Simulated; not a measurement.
# LaNbO4 (C2/c): the host for defect calculations

Aim: the runs on the perfect crystal LaNbO4 (C2/c) that a defect calculation needs first.

Method: plane-wave PAW DFT, LDA; single point of the host's primitive cell on a dense mesh, in the first sound run; inputs show where later runs differ.

**1. Starting point**

It takes space group C2/c (No. 15, monoclinic). Conventional cell: a = 7.158 Å, b = 11.267 Å, c = 5.101 Å, α = 90.00°, β = 129.75°, γ = 90.00°. La has 8 O at 2.40 to 2.54 Å nearest. Nearest to Nb lie 6 O at 1.85 to 2.34 Å. Nearest to O lie 2 Nb at 1.93 to 2.34 Å and 2 La at 2.45 to 2.54 Å. Nearest to O lie 1 Nb at 1.85 Å and 2 La at 2.40 to 2.46 Å. Farther neighbours and most contacts between anions are not listed.

**2. Primitive cell on a dense mesh**

A dense mesh gives the host's converged energy, against which the supercell's sampling is tested.

dense/input.yaml reads:

```yaml
crystal:
  lattice:
    - [3.5788234939, -5.6333765763, 0.0346514914]
    - [3.5788234939, 5.6333765763, 0.0346514914]
    - [-3.2996858865, 0.0, 3.8901159633]
  atoms:
    - { symbol: La, position: [0.6314515969, 0.3685484031, 0.75] }
    - { symbol: La, position: [0.3685484031, 0.6314515969, 0.25] }
    - { symbol: Nb, position: [0.098126529, 0.901873471, 0.75] }
    - { symbol: Nb, position: [0.901873471, 0.098126529, 0.25] }
    - { symbol: O, position: [0.7984677505, 0.7375102985, 0.3019856857] }
    - { symbol: O, position: [0.2624897015, 0.2015322495, 0.1980143143] }
    - { symbol: O, position: [0.2015322495, 0.2624897015, 0.6980143143] }
    - { symbol: O, position: [0.7375102985, 0.7984677505, 0.8019856857] }
    - { symbol: O, position: [0.0562581493, 0.6451411214, 0.8380141612] }
    - { symbol: O, position: [0.3548588786, 0.9437418507, 0.6619858388] }
    - { symbol: O, position: [0.9437418507, 0.3548588786, 0.1619858388] }
    - { symbol: O, position: [0.6451411214, 0.0562581493, 0.3380141612] }
basis:
  ecutwfc: 420
  xc_grid: 2
hamiltonian:
  xc: lda
kpoints:
  mp_grid: { grid: [6, 6, 7] }
scf:
  occupations: { method: fermi_dirac, width: 0.01 }
  max_iter: 80
```

On the command line:

```sh
$ dft run input.yaml --threads 4 --pin off --max-ram 7536MiB --backend cpu --events-out ev --progress --plain --runs-dir out
```

Numbers of over 12 decimals in the logs are rounded to 6 here.

What it wrote:

```text
Engine: dft, x86_64-unknown-linux-gnu
Pseudopotentials: kind: paw
Pseudopotential: La, paw, valence charge 11, recommended cutoff 420 eV (normal), La.paw
Pseudopotential: Nb, paw, valence charge 13, recommended cutoff 420 eV (normal), Nb.paw
Pseudopotential: O, paw, valence charge 6, recommended cutoff 420 eV (normal), O.paw
Functional definition: SPW92
  exchange = slater_x
  correlation = pw_c
Crystal: 12 atoms, lattice volume = 158.144 Å³
Basis set: ecut = 420 eV, 3079 PW (Γ), exchange–correlation on 90×90×72 points (8 copies of the dense FFT grid, shifted against one another)
Bands: 60, of which v1, the nominal top of the filled ones, is band 48 counted from 1 (47 counted from 0)
Symmetry: 4 space group operations
Space group: C2/c (ITA 15), of the structure as read, at distance tolerance 5.4e-5 Å
k-points: 76 of 252
Non-local potential: La, projectors of the file, l = 0: 3, l = 1: 2, l = 2: 2, l = 3: 3
Non-local potential: Nb, projectors of the file, l = 0: 3, l = 1: 2, l = 2: 2, l = 3: 1
Non-local potential: O, projectors of the file, l = 0: 2, l = 1: 2, l = 2: 1
PAW form: soft (Blöchl's): semilocal exchange-correlation on the pseudo side does not see the compensation charge
PAW frozen core: La, regenerated for the run's functional, and the local potential with it (the file was generated under x = pbe(κ = 0.804, μ = 0.219515), c = pbe(β = 0.066725))
PAW frozen core: Nb, regenerated for the run's functional, and the local potential with it (the file was generated under x = pbe(κ = 0.804, μ = 0.219515), c = pbe(β = 0.066725))
PAW frozen core: O, regenerated for the run's functional, and the local potential with it (the file was generated under x = pbe(κ = 0.804, μ = 0.219515), c = pbe(β = 0.066725))
PAW one-centre angular grid: La, 590 points (default); XC on 64 Gauss nodes
PAW one-centre angular grid: Nb, 590 points (default); XC on 64 Gauss nodes
PAW one-centre angular grid: O, 110 points (default); XC on 64 Gauss nodes
Initial density: superposition of atomic densities (neutral atoms: chi_scale 0, normalization atom), corrected by the library's trained network
Initial wavefunctions: pseudopotential atomic-orbital guess
Functional: x = slater, c = lda
SCF iter   1: F=—  HF=-25498.114177 eV  |F-HF|=—  |Δ(HF+E_count)|=         —  Δρ=1.76e-2  dr2=4.52e-1  ethr=1.77e-3  ⟨swp⟩=6.8  Hψ=18707  notcnv=0  defer=10
preconditioner: auto → Resta (q_TF=auto, 2.511 Å⁻¹)  ε∞=6.0  [insulator: Δε(μ)=3.322 eV  Ē_g=11.552 eV  σ=0.010 eV  W_gap=1.00  n_scr=36 (ndim 8)  ℏωp=25.7 eV  f_vac=0.027  D(μ)=0.00/eV (n_scr^D=0)  ε∞_Penn≈6.0]
SCF iter   2: F=—  HF=-25498.021245 eV  |F-HF|=—  |Δ(HF+E_count)|=   9.29e-2  Δρ=6.35e-3  dr2=4.35e-2  ethr=4.71e-4  ⟨swp⟩=2.6  Hψ=8515  notcnv=0  defer=579
SCF iter   3: F=—  HF=-25498.012808 eV  |F-HF|=—  |Δ(HF+E_count)|=   8.44e-3  Δρ=2.53e-3  dr2=6.34e-3  ethr=4.53e-5  ⟨swp⟩=2.6  Hψ=6930  notcnv=0  defer=199
automatic band count: iteration 3 solves 55 bands in place of 60: the levels show a gap, and the empty bands left out lie too high to hold charge; the band table lists the bands solved (type scf.n_extra_bands for more)
SCF iter   4: F=—  HF=-25498.011473 eV  |F-HF|=—  |Δ(HF+E_count)|=   1.33e-3  Δρ=8.20e-4  dr2=1.04e-3  ethr=6.61e-6  ⟨swp⟩=3.1  Hψ=7140  notcnv=0  defer=199
SCF iter   5: F=—  HF=-25498.011302 eV  |F-HF|=—  |Δ(HF+E_count)|=   1.71e-4  Δρ=2.84e-4  dr2=1.32e-4  ethr=1.08e-6  ⟨swp⟩=2.0  Hψ=6536  notcnv=0  defer=199
SCF iter   6: F=—  HF=-25498.011235 eV  |F-HF|=—  |Δ(HF+E_count)|=   6.63e-5  Δρ=7.99e-5  dr2=1.22e-5  ethr=1.38e-7  ⟨swp⟩=2.0  Hψ=7206  notcnv=0  defer=199
SCF iter   7: F=—  HF=-25498.011238 eV  |F-HF|=—  |Δ(HF+E_count)|=   2.43e-6  Δρ=1.41e-5  dr2=4.27e-7  ethr=1.27e-8  ⟨swp⟩=2.4  Hψ=6770  notcnv=0  defer=199
SCF iter   8: F=-25498.011238 eV  HF=-25498.011238 eV  |F-HF|=5.58e-9  |Δ(HF+E_count)|=   1.48e-7  Δρ=2.92e-6  dr2=1.92e-8  ethr=1.65e-10  ⟨swp⟩=3.0  Hψ=8589  notcnv=0
SCF 1 converged in 8 iterations: F = -25498.011238 eV  dr2 = 1.92e-8
  greatest PAW one-centre occupation: 0.998 electrons in one spin orbital (limit 2), on the Nb atom at site 3 (counted from 0), in its partial waves of l = 0
SCF converged after 8 iterations
Free energy (F): -25498.011238 eV
Harris-Foulkes:  -25498.011238 eV  (|F-HF|=5.58e-9)
Internal energy: -25498.011238 eV  (E = F + TS)
E sigma→0 (E₀):  -25498.011238 eV
Fermi energy:    11.151406 eV
--- Per-component energies (eV) ---
  E_band       = -312.641913
  E_kinetic    = 2576.615134
  E_local      = -5340.342124  (includes V_loc(G=0)·N_el)
  E_nonlocal   = 839.463632
  E_hartree    = 1866.388620
  E_xc         = -1210.038430
  E_vxc        = -1471.610522  (∫ρ·V_xc dr)
  E_paw        = -17594.080865  (= ΣΔE_a)
  E_vpaw       = -649.568258  (= ΣTr[D̂ρ^β])
  E_aug_tail   = 0.020102  (compensation charges beyond the density's cutoff)
  E_ewald      = -6638.309499
  E_core_change = 2.272193  (= ΣΔE_core)
  E_smearing   = -0.000000  (= −TS)
  E_closure    = 0.000000  (closes the sum)
  Σ components = -25498.011238   (vs F -25498.011238, Δ=0.00e0)
```

It took 5.5 s on 4 threads of Intel Xeon Platinum 8488C (Sapphire Rapids), shared host; peak memory 0.94 GiB; 18 s of CPU time.

The column dr2 measures how far the density is from self-consistency, as an energy; F and HF (Harris–Foulkes) agree once it is small.

**3. Self-consistent run**

This step: plane-wave PAW DFT, LDA; single point of the defect-free supercell, a test of its k-points.

System of this step: LaNbO4 (C2/c). The cell holds 96 atoms: 16 La, 16 Nb and 64 O. Its edges and angles: a = 12.368 Å, b = 11.056 Å, c = 13.348 Å, α = 67.8°, β = 51.1°, γ = 87.8°.

pristine.sampling/input.yaml reads:

```yaml
crystal:
  lattice:
    - [-3.2996858865, 11.2667531525, 3.8901159633]
    - [7.7159222025, 0.0, 7.9188378919]
    - [7.1576469877, 11.2667531525, 0.0693029827]
  atoms:
    - { symbol: La, position: [0.0592742016, 0.3453628992, 0.3092742016] }
    - { symbol: La, position: [0.0592742016, 0.3453628992, 0.8092742016] }
    - { symbol: La, position: [0.5592742016, 0.0953628992, 0.3092742016] }
    - { symbol: La, position: [0.5592742016, 0.0953628992, 0.8092742016] }
    - { symbol: La, position: [0.4407257984, 0.4046371008, 0.1907257984] }
    - { symbol: La, position: [0.4407257984, 0.4046371008, 0.6907257984] }
    - { symbol: La, position: [0.9407257984, 0.1546371008, 0.1907257984] }
    - { symbol: La, position: [0.9407257984, 0.1546371008, 0.6907257984] }
    - { symbol: Nb, position: [0.3259367355, 0.2120316322, 0.0759367355] }
    - { symbol: Nb, position: [0.3259367355, 0.2120316322, 0.5759367355] }
    - { symbol: Nb, position: [0.8259367355, 0.4620316322, 0.0759367355] }
    - { symbol: Nb, position: [0.8259367355, 0.4620316322, 0.5759367355] }
    - { symbol: Nb, position: [0.1740632645, 0.0379683678, 0.4240632645] }
    - { symbol: Nb, position: [0.1740632645, 0.0379683678, 0.9240632645] }
    - { symbol: Nb, position: [0.6740632645, 0.2879683678, 0.4240632645] }
    - { symbol: Nb, position: [0.6740632645, 0.2879683678, 0.9240632645] }
    - { symbol: O, position: [0.2517589676, 0.025113359, 0.2177623064] }
    - { symbol: O, position: [0.2517589676, 0.025113359, 0.7177623064] }
    - { symbol: O, position: [0.7517589676, 0.275113359, 0.2177623064] }
    - { symbol: O, position: [0.7517589676, 0.275113359, 0.7177623064] }
    - { symbol: O, position: [0.4677623064, 0.365126004, 0.0017589676] }
    - { symbol: O, position: [0.4677623064, 0.365126004, 0.5017589676] }
    - { symbol: O, position: [0.9677623064, 0.115126004, 0.0017589676] }
    - { symbol: O, position: [0.9677623064, 0.115126004, 0.5017589676] }
    - { symbol: O, position: [0.2482410324, 0.224886641, 0.2822376936] }
    - { symbol: O, position: [0.2482410324, 0.224886641, 0.7822376936] }
    - { symbol: O, position: [0.7482410324, 0.474886641, 0.2822376936] }
    - { symbol: O, position: [0.7482410324, 0.474886641, 0.7822376936] }
    - { symbol: O, position: [0.0322376936, 0.384873996, 0.4982410324] }
    - { symbol: O, position: [0.0322376936, 0.384873996, 0.9982410324] }
[... 60 atom lines left out ...]
    - { symbol: O, position: [0.609121994, 0.7764319224, 0.0964365199] }
    - { symbol: O, position: [0.609121994, 0.7764319224, 0.5964365199] }
    - { symbol: O, position: [0.3464365199, 0.9957888206, 0.359121994] }
    - { symbol: O, position: [0.3464365199, 0.9957888206, 0.859121994] }
    - { symbol: O, position: [0.8464365199, 0.7457888206, 0.359121994] }
    - { symbol: O, position: [0.8464365199, 0.7457888206, 0.859121994] }
basis:
  ecutwfc: 420
  xc_grid: 2
hamiltonian:
  xc: lda
kpoints:
  mp_grid: { grid: [1, 1, 1] }
scf:
  occupations: { method: fermi_dirac, width: 0.01 }
  max_iter: 80
```

What it wrote:

```text
[...]
Crystal: 96 atoms, lattice volume = 1265.155 Å³
Basis set: ecut = 420 eV, 24725 PW (Γ), exchange–correlation on 180×150×180 points (8 copies of the dense FFT grid, shifted against one another)
Bands: 480, of which v1, the nominal top of the filled ones, is band 384 counted from 1 (383 counted from 0)
Symmetry: 16 space group operations
[...]
k-points: 1
[...]
SCF iter   1: F=—  HF=-203984.870438 eV  |F-HF|=—  |Δ(HF+E_count)|=         —  Δρ=1.76e-2  dr2=3.59e0  ethr=1.77e-3  ⟨swp⟩=7.0  Hψ=1797  notcnv=0  defer=56
[...]
SCF iter   8: F=-203984.052215 eV  HF=-203984.052215 eV  |F-HF|=1.83e-8  |Δ(HF+E_count)|=   1.22e-6  Δρ=3.29e-6  dr2=1.75e-7  ethr=1.30e-10  ⟨swp⟩=3.0  Hψ=849  notcnv=0
SCF 1 converged in 8 iterations: F = -203984.052215 eV  dr2 = 1.75e-7
[...]
SCF converged after 8 iterations
Free energy (F): -203984.052215 eV
[...]
Internal energy: -203984.052215 eV  (E = F + TS)
E sigma→0 (E₀):  -203984.052215 eV
Fermi energy:    11.150630 eV
[...]
```

Run time: 6.5 s. Hardware: 4 threads; peak memory 2 GiB.

This step gave:

- energy over dense mesh: 3.93e-4 eV/atom

[end of part 1 of 3]

[Logs are printed without paths, hosts, clocks, repeated set-up lines and the standing remarks that a program may print on its own settings, such as how far it seeks lower states.]

[Hosts, paths, dates, database ids (printed as entryN), source tags and the programs' standing remarks are cut or masked in the printed files.]

[Runs of the host that timed out are not shown.]

[For some hosts the program warned that the k-mesh of the response run may be too coarse for force constants and the static dielectric constant; such warnings are not always shown.]
